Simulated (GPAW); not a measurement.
# Li K-edge XANES of Li on a B site (antisite) in LiB, part 2 of 2

Aim: near-edge spectra at the defect, next to it and farther off in Li on a B site (antisite) in LiB.

GPAW 26.7.0; X-ray absorption from dipole matrix elements to empty bands, plane-wave PAW LDA.

So far. Step 7 (Spectrum with XCH, B atom 7): Main maxima below 24 eV (height): 0.6 eV (0.98), 4.6 eV (2.00), 8.6 eV (1.31), 12.0 eV (1.11) and 19.0 eV (0.99).  Step 7 (Spectrum with XCH, B atom 7): The total-energy difference is 189.00 eV. One term is added: -5.56 eV, since the hole is spin-paired here and a spin-polarised one costs that much less in the free atom (computed apart). The photon energy is then 183.44 eV.

## Step 8: Spectrum with XCH, B atom 3

The absorber has 1 B at 1.48 Å and 1 B at 1.51 Å (linear; 3.3 Å from the defect atom).

xas.py reads:

```python
import numpy as np
from ase import Atoms
from ase.parallel import parprint, paropen
from gpaw import GPAW, PW, FermiDirac, Mixer, MixerDif, setup_paths
from gpaw.test import gen
setup_paths.insert(0, '.')
gen('B', name='fch1s', xcname='LDA', corehole=(1, 0, 1), write_xml=True)
from gpaw.mpi import world
world.barrier()

atoms = Atoms('LiB11Li12',
    cell=[[0, -6.94501075, 0],
     [6.01455574, -3.47250537, 0],
     [-2.00485191, 3.47250537, 6.19076044]],
    scaled_positions=[[0.125, 0.125, 0.375],
     [0.4648552, 0.4648552, 0.3945656],
     [0.3040137, 0.3040136, 0.9120409],
     [0.7851448, 0.7851448, 0.3554344],
     [0.625, 0.625, 0.875],
     [0.9459863, 0.9459863, 0.8379591],
     [0.0256074, 0.0256074, 0.076822],
     [0.3853169, 0.3853169, 0.1559507],
     [0.2243926, 0.2243926, 0.673178],
     [0.704786, 0.704786, 0.1143579],
     [0.545214, 0.545214, 0.6356421],
     [0.8646831, 0.8646831, 0.5940493],
     [0.7721126, 0.4778874, 0.375],
     [0.125, 0.7721126, 0.375],
     [0.9610146, 0.625, 0.875],
     [0.4778874, 0.125, 0.375],
     [0.2889854, 0.9610146, 0.875],
     [0.625, 0.2889854, 0.875],
     [0.7031972, 0.0355489, 0.1102856],
     [0.035549, 0.3715395, 0.1102856],
     [0.8784605, 0.214451, 0.6397144],
     [0.3715395, 0.7031972, 0.1102856],
     [0.2144511, 0.5468028, 0.6397144],
     [0.5468028, 0.8784605, 0.6397144]],
    pbc=True)
atoms.calc = calc = GPAW(legacy_gpaw=True, mode=PW(450, force_complex_dtype=True), xc='LDA', setups={2: 'fch1s'},
    kpts={'size': (3, 3, 3), 'gamma': True}, occupations=FermiDirac(0.1),
    charge=-1, mixer=Mixer(0.1, 5, 50), maxiter=150,
    convergence={'density': 0.0001, 'eigenstates': 1e-6}, txt='scf.txt')
energy = atoms.get_potential_energy() + calc.get_reference_energy()
ef = calc.get_fermi_level()
out = dict(energy=energy, fermi=ef, forces=atoms.get_forces().tolist())
parprint(f'all-electron energy {energy:.4f} eV, Fermi level {ef:.4f} eV')
ev = np.array([[calc.get_eigenvalues(k, s) for k in range(len(calc.get_ibz_k_points()))] for s in range(calc.get_number_of_spins())])
out['homo'], out['lumo'], out['counts'] = ev[ev < ef].max(), ev[ev > ef].min(), sorted(set((ev < ef).sum((0, 2)).tolist()))
out['filled'] = (ev[:, 0] < ef).sum(1).tolist()

from ase.units import Ha
from gpaw.xas import dipole_matrix_elements
nb = int(calc.get_number_of_electrons() / 2) + 122
top, nb = nb, nb + 8 + nb // 12
nscf = calc.fixed_density(kpts={'size': (4, 4, 4), 'gamma': True}, nbands=nb,
    convergence={'bands': top, 'eigenstates': 5e-3}, maxiter=60, txt='nscf.txt')
cell = atoms.cell.array
ops = [cell.T @ U.T @ np.linalg.inv(cell.T) for U in nscf.wfs.kd.symmetry.op_scc]
E = np.arange(-6, 28, 0.1)
fwhm = np.interp(E, [4, 25], [0.9, 3.5])
Y, X, zero, highest = 0, 0, 1e9, 1e9
for spin in range(nscf.get_number_of_spins()):
    wfs = nscf.wfs
    mine = wfs.bd.get_slice()  # this rank's bands
    A = dipole_matrix_elements(wfs.setups[2])
    eps = np.zeros((wfs.kd.nibzkpts, nb))
    d = np.zeros((3, A.shape[1], wfs.kd.nibzkpts, nb), complex)
    for kpt in wfs.kpt_u:
        if kpt.s == spin and 2 in kpt.P_ani:
            eps[kpt.k, mine] = kpt.eps_n * Ha
            d[:, :, kpt.k, mine] = (kpt.weight * wfs.nspins / 2) ** 0.5 * np.inner(A, kpt.P_ani[2])
    world.sum(eps)
    world.sum(d)
    T = np.einsum('amkn,bmkn->abkn', d, d.conj()).real
    T = sum(np.einsum('ai,ijkn,bj->abkn', R, T, R) for R in ops) / len(ops)
    empty = eps > ef
    zero, highest = min(zero, eps[empty].min()), min(highest, eps[:, top - 1].min())
    lines = [(eps, T, empty)] if spin == 0 else lines + [(eps, T, empty)]
for eps, T, empty in lines:
    f = np.einsum('aakn->akn', T).reshape(3, -1)
    x = eps.ravel() - zero
    w = np.interp(x, E, fwhm) / 2.35482
    g = np.exp(-0.5 * ((E[:, None] - x) / w) ** 2) / (w * (2 * np.pi) ** 0.5)
    Y = Y + (f * empty.ravel()) @ g.T
    X = X + (f * ~empty.ravel()) @ g.T
out.update(E=E.round(2).tolist(), xas=Y.tolist(), xes=X.tolist(), zero=zero, valid=highest - zero, nk=len(eps), nb=nb)
for i in range(0, len(E), 10):
    parprint(f'{E[i]:7.2f}', *(f'{v:10.3e}' for v in Y[:, i]))
import json
with paropen('out.json', 'w') as f:
    json.dump(out, f)
```

Launch:

```sh
$ OMP_NUM_THREADS=1 mpirun -n 4 gpaw python xas.py
```

Run time: 3.3 min. Hardware: 4 MPI ranks of Intel Xeon Platinum 8259CL at 2.50GHz (Skylake/Cascade Lake), shared host; peak memory 0.59 GiB; 13 min of CPU time.

The B K spectrum, B atom 3, excited-electron core hole (neutral cell) (energy from the lowest empty level; intensity scaled to a mean of 1 over the first 20 eV):

```
E (eV)  isotropic  ε ∥ x  ε ∥ z
 -2.00       0.00   0.00   0.00
 -1.25       0.00   0.00   0.00
 -0.50       0.05   0.07   0.00
  0.25       0.49   0.73   0.02
  1.00       1.02   1.52   0.03
  1.75       1.07   1.57   0.07
  2.50       0.95   1.37   0.10
  3.25       0.92   1.26   0.23
  4.00       1.34   1.81   0.42
  4.75       1.82   2.39   0.68
  5.50       1.57   2.04   0.63
  6.25       1.29   1.68   0.51
  7.00       1.15   1.45   0.55
  7.75       1.23   1.42   0.86
  8.50       1.31   1.40   1.12
  9.25       1.10   1.14   1.02
 10.00       0.87   0.89   0.81
 10.75       0.86   0.97   0.64
 11.50       0.91   1.09   0.55
 12.25       0.90   1.02   0.64
 13.00       0.86   0.88   0.81
 13.75       0.77   0.72   0.87
 14.50       0.64   0.57   0.78
 15.25       0.58   0.50   0.75
 16.00       0.66   0.52   0.93
 16.75       0.78   0.60   1.13
 17.50       0.89   0.72   1.22
 18.25       0.95   0.83   1.20
 19.00       0.97   0.87   1.18
 19.75       0.94   0.82   1.19
 20.50       0.91   0.76   1.23
 21.25       0.91   0.71   1.30
 22.00       0.91   0.69   1.35
 22.75       0.90   0.68   1.34
 23.50       0.87   0.66   1.30
 24.25       0.83   0.61   1.28
 25.00       0.82   0.55   1.34
```

Main maxima below 24 eV (height): 1.5 eV (1.10), 4.7 eV (1.82), 8.4 eV (1.31), 11.6 eV (0.91) and 18.9 eV (0.97). 

The total-energy difference is 189.15 eV. With the free-atom term of -5.56 eV for this edge, the photon energy is 183.59 eV.

## Step 9: The sites side by side

```
atom                                                           surroundings  onset shift (eV)  energy of the highest intensity below 16 eV
   7  1 B at 1.48 Å and 1 Li at 1.85 Å (linear; 1.8 Å from the defect atom)             +0.00                                          4.6
   3   1 B at 1.48 Å and 1 B at 1.51 Å (linear; 3.3 Å from the defect atom)             +0.14                                          4.7
```

On one energy scale, from the first site's zero:

```
E (eV)  atom 7  atom 3
  -2.0    0.00    0.00
  -1.0    0.00    0.00
   0.0    0.53    0.19
   1.0    0.85    0.96
   2.0    0.66    1.05
   3.0    0.97    0.93
   4.0    1.65    1.21
   5.0    1.80    1.81
   6.0    1.35    1.43
   7.0    1.09    1.16
   8.0    1.18    1.25
   9.0    1.25    1.24
  10.0    0.91    0.89
  11.0    1.00    0.87
  12.0    1.11    0.91
  13.0    1.03    0.86
  14.0    0.79    0.76
  15.0    0.53    0.60
  16.0    0.46    0.64
  17.0    0.64    0.80
  18.0    0.88    0.92
  19.0    0.99    0.97
  20.0    0.93    0.94
  21.0    0.86    0.91
  22.0    0.84    0.91
  23.0    0.84    0.90
  24.0    0.83    0.85
  25.0    0.80    0.82
```

## Step 10: Outcome

| Property | Result |
| --- | --- |
| absorber and edge | Li K, atom 1 of the ground-state input (counted from 1) |
| surroundings | 2 B at 1.85 Å (linear; the defect atom itself) |
| highest intensity below 16 eV | 13.3 eV above the zero, height 1.74 |
| photon energy of the zero, with the added terms | 51.1 eV (raw 54.5 eV; LDA puts this hole about 1 eV below PBE, itself good to a few eV) |

What this shows: The Li K edge of atom 1, with 2 B at 1.85 Å (linear; the defect atom itself), has its highest intensity of the first 16 eV at 13.3 eV above the zero, near 64 eV in photon energy (LDA puts this hole about 1 eV below PBE, itself good to a few eV), 1.7 times the mean level of the first 20 eV (Gaussian full width 0.9 eV up to 4 eV, rising linearly to 3.5 eV at 25 eV). The B K spectra of the 2 sites differ in shape by up to 14 % r.m.s. after the best shift, and their zeros spread over 0.14 eV. At the Li K edge of atom 1 polarisation matters most near 7.4 eV, where the curves differ by 1.2 on this scale. In so small a cell the defects form an ordered array, and no site is far from one. The mesh is coarse (0.27 Å⁻¹ between points), so small maxima may be mesh ripples. Lifetime broadening is put in by hand, and intensities beyond about 20 eV depend on it and on the partial waves.

[Logs are printed without paths, hosts, clocks, repeated set-up lines and the standing remarks that a program may print on its own settings, such as how far it seeks lower states.]

[Hosts, paths, dates, database ids (printed as entryN), source tags and the programs' standing remarks are cut or masked in the printed files.]

[Lists of maxima count a maximum above −3 eV only where it reaches 4 % of the highest in the window and stands out from its surroundings by 2 % of it (1.5 % where it reaches 55 %); shoulders and weaker maxima are passed over, and of the rest the first, up to two pre-edge ones and the few strongest are named.]
